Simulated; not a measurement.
# Magnetic state of HoNi2B2C from several starts, part 3 of 3

A self-consistent run ends on one state, which hangs on the start. Several orders of HoNi2B2C are therefore started and their energies compared.

Plane-wave spin-polarised DFT; first run at PBEsol with U = 6 eV on Ho f; each input names its own settings.

So far, largest site moment (μB): step 2 (run 1 (ferro +++)) 3.98; step 4 (order 3, typed as antiferro q=(0,0,1/2) +−+−+−) 3.97; step 5 (start 4: antiferro q=(0,0,1/2) +−+−−+) 3.97; step 6 (start 5: antiferro q=(1/2,1/2,1/2) +−+−+−) 3.98; step 8 (order 7, typed as ferro +++) 3.98.

In doubt: a part-filled 4f shell, where there is one, can sit in one of many states (steps 9, 10), so energies may not be the lowest and differences between runs may mislead.

### 9. Start 8: antiferro q=(0,0,1/2) +−+−+−

Level of this step: PBEsol with U = 6 eV on Ho f; plane-wave spin-polarised DFT, collinear, default PAW files, self-consistent single point.

The same order again, its shells started from the orbital state of the lowest run.

input.yaml reads:

```yaml
crystal:
  lattice:
    - [-1.764932, 1.764932, 5.191468]
    - [1.764932, -1.764932, 5.191468]
    - [3.529864, 3.529864, -10.382936]
  atoms:
    - { symbol: Ho, position: [0.0, 0.0, 0.0], spin: 4.0 }
    - { symbol: Ho, position: [0.0, 0.0, 0.5], spin: -4.0 }
    - { symbol: Ni, position: [0.75, 0.25, 0.25], spin: 1.0 }
    - { symbol: Ni, position: [0.75, 0.25, 0.75], spin: -1.0 }
    - { symbol: Ni, position: [0.25, 0.75, 0.25], spin: 1.0 }
    - { symbol: Ni, position: [0.25, 0.75, 0.75], spin: -1.0 }
    - { symbol: B, position: [0.356481, 0.356481, 0.0] }
    - { symbol: B, position: [0.356481, 0.356481, 0.5] }
    - { symbol: B, position: [0.643519, 0.643519, 0.0] }
    - { symbol: B, position: [0.643519, 0.643519, 0.5] }
    - { symbol: C, position: [0.5, 0.5, 0.0] }
    - { symbol: C, position: [0.5, 0.5, 0.5] }
magnetization:
  spin_polarized: true
kpoints:
  mp_grid: { grid: [18, 18, 9] }
hamiltonian:
  xc: pbesol
  hubbard:
    occupation_matrices:
      a0_more:
        matrix:
          - [0.9966, 0.0, 0.0, 0.0, -0.0003, 0.0, 0.0]
          - [0.0, 0.9966, -0.0002, 0.0, 0.0, -0.0004, 0.0001]
          - [0.0, -0.0002, 0.9966, 0.0, 0.0, -0.0001, 0.0004]
          - [0.0, 0.0, 0.0, 0.9964, 0.0, 0.0, 0.0]
          - [-0.0003, 0.0, 0.0, 0.0, 0.9969, 0.0, 0.0]
          - [0.0, -0.0004, -0.0001, 0.0, 0.0, 0.9966, -0.0002]
          - [0.0, 0.0001, 0.0004, 0.0, 0.0, -0.0002, 0.9966]
      a0_less:
        matrix:
          - [0.2166, 0.0, 0.0, 0.0, -0.4058, 0.0, 0.0]
          - [0.0, 0.582, -0.3839, 0.0, 0.0, -0.2753, 0.1028]
          - [0.0, -0.3839, 0.582, 0.0, 0.0, -0.1028, 0.2753]
          - [0.0, 0.0, 0.0, 0.0068, 0.0, 0.0, 0.0]
          - [-0.4058, 0.0, 0.0, 0.0, 0.787, 0.0, 0.0]
          - [0.0, -0.2753, -0.1028, 0.0, 0.0, 0.433, -0.3861]
          - [0.0, 0.1028, 0.2753, 0.0, 0.0, -0.3861, 0.433]
    sites:
      - { site: 0, l: f, u_eff: 6.0, starting_ns: [{ spin: up, occupation_matrix: a0_more }, { spin: down, occupation_matrix: a0_less }] }
      - { site: 1, l: f, u_eff: 6.0, starting_ns: [{ spin: up, occupation_matrix: a0_less }, { spin: down, occupation_matrix: a0_more }] }
scf:
  occupations: { method: fermi_dirac, width: 0.1 }
  lower_state_search: "off"
checkpoint:
  write: ground.run
  compress: false
  write_wavefunctions: false
  write_every: 100000
```

Command:

```bash
> dft run input.yaml --threads 8 --pin off --max-ram 15360MiB --backend cpu --events-out ev --progress --plain --runs-dir out
```

Numbers of over 12 decimals in the logs are rounded to 6 here.

The log of the run:

```text
[...]
Crystal: 12 atoms, lattice volume = 129.371 Å³
Basis set: ecut = 420 eV, 2573 PW (Γ), FFT grids on a1+a2+a3, a2, −a1+a2
Bands: 88, of which v1, the nominal top of the filled ones, is band 67 counted from 1 (66 counted from 0)
Symmetry: 4 space group operations
[...]
k-points: 455 of 2916 (time reversal used)
[...]
Free energy (F): -46744.644236 eV
[...]
Internal energy: -46744.467945 eV  (E = F + TS)
E sigma→0 (E₀):  -46744.556091 eV
Entropy (-TS):   -0.176290 eV (-14.691 meV/atom)
Fermi energy:    15.690644 eV
[...]
--- Specified on-site occupations, and those of the state reported ---
  electrons in the specified blocks: 20.0334 specified, 20.0325 found
[...]
Occupation matrices written to <dir>
[key lines of the parts left out:]
SCF converged after 17 iterations
Magnetization: 0.0000 μB (67.0000 up, 67.0000 down)
```

It took 2.9 min on 8 threads of Arm Neoverse V1, shared host; peak memory 6.8 GiB.

The run ends antiferromagnetic, with moments up to 3.97 μB; some typed moments fell under 0.15 μB, 0.0837 meV an atom above the first run in free energy.

It ends on the same state as the earlier run of this order.

### 10. Start 9: antiferro q=(0,0,1/2) +−+−−+

An open shell under U can end in several orbital states, so this order is run again from the occupation matrices of the lowest run so far.

input.yaml, as its differences from that of step 9:

```diff
@@ -10,4 +10,4 @@
     - { symbol: Ni, position: [0.75, 0.25, 0.75], spin: -1.0 }
-    - { symbol: Ni, position: [0.25, 0.75, 0.25], spin: 1.0 }
-    - { symbol: Ni, position: [0.25, 0.75, 0.75], spin: -1.0 }
+    - { symbol: Ni, position: [0.25, 0.75, 0.25], spin: -1.0 }
+    - { symbol: Ni, position: [0.25, 0.75, 0.75], spin: 1.0 }
     - { symbol: B, position: [0.356481, 0.356481, 0.0] }
```

The log of the run:

```text
[...]
Crystal: 12 atoms, lattice volume = 129.371 Å³
Basis set: ecut = 420 eV, 2573 PW (Γ), FFT grids on a1+a2+a3, a2, −a1+a2
Bands: 88, of which v1, the nominal top of the filled ones, is band 67 counted from 1 (66 counted from 0)
Symmetry: 4 space group operations
[...]
k-points: 820 of 2916
[...]
Starting moments: Σ|m| = 12 μB on 6 of 12 sites
[...]
Free energy (F): -46744.644236 eV
[...]
Internal energy: -46744.467946 eV  (E = F + TS)
E sigma→0 (E₀):  -46744.556091 eV
Entropy (-TS):   -0.176289 eV (-14.691 meV/atom)
Fermi energy:    15.690622 eV
[...]
--- Specified on-site occupations, and those of the state reported ---
  electrons in the specified blocks: 20.0334 specified, 20.0325 found
[...]
Occupation matrices written to <dir>
[key lines of the parts left out:]
SCF converged after 17 iterations
Magnetization: 0.0000 μB (67.0000 up, 67.0000 down)
```

Elapsed: 2.7 min, on 8 threads; peak memory 12 GiB.

The run ends antiferromagnetic, with moments up to 3.97 μB; some typed moments fell under 0.15 μB, 0.0838 meV an atom above the first run in free energy.

It ends on the same state as the earlier run of this order.

### 11. The states side by side

Lowest of the starts tried; no proof of the ground state; magnetic atoms are those with over 0.25 μB in the lowest state with moments; «order kept» is no where a typed moment turned over or fell under 0.15 μB. Ranking, by row:

```csv
typed order,final state,order kept,energy over the lowest (meV an atom),energy (meV a magnetic atom),largest moment (μB),net moment (μB a cell),atoms
"antiferro q=(1/2,1/2,1/2) +-+-+-",antiferromagnetic,no,0,0,3.976,0,12
ferro +++,ferromagnetic,no,0.116,0.694,3.976,4.049,6
"antiferro q=(0,0,1/2) +-+-+-",antiferromagnetic,no,0.199,1.197,3.974,0,12
"antiferro q=(0,0,1/2) +-+--+",antiferromagnetic,no,0.199,1.197,3.974,0,12
```

### 12. Outcome

| Quantity | Value |
| --- | --- |
| lowest state found | antiferromagnetic (typed antiferro q=(1/2,1/2,1/2) +−+−+−) |
| largest site moment in that state | 3.98 μB |
| net moment a cell in that state | 0 μB |
| next state | ferromagnetic, 0.694 meV a magnetic atom higher |

Of the runs that finished, the antiferromagnetic state from the start «antiferro q=(1/2,1/2,1/2) +−+−+−» lies lowest, with moments up to 3.98 μB, 0.69 meV a magnetic atom below the next, a ferromagnetic state. The two lowest states lie so close that the mesh, the functional or spin–orbit coupling could swap them. Not in the ranking, since the run did not finish: «antiferro q=(0,1/2,0) +−−++−» and «antiferro q=(0,1/2,0) +−+−+−».

Caveats: Only free energies at a smearing of 0.1 eV are compared; with states at the Fermi level the differences shift at zero width. Only 3 distinct collinear end states were compared; further patterns, canted and longer-period orders are not in the ranking. The cell is a computed entry of a database, at its computed volume; whether it is the phase that this substance takes at low temperature was not checked, so the results belong to this structure alone. The program's own search for lower states was off in the run that this rests on. Open f shells have many stationary orbital fillings and no spin–orbit coupling acts here, so the state need not be the lowest and spin-only moments miss the orbital part.

[Logs and program files are shortened in this print: banners, set-up blocks, solver, clock and traceback lines can be left out without a mark of their own.]

[Logs are printed without paths, hosts, clocks, repeated set-up lines and the standing remarks that a program may print on its own settings, such as how far it seeks lower states.]

[Hosts, paths, dates, database ids (printed as entryN), source tags and the programs' standing remarks are cut or masked in the printed files.]

[Where a cell is said to come from a database of computed structures, the database is the Materials Project.]
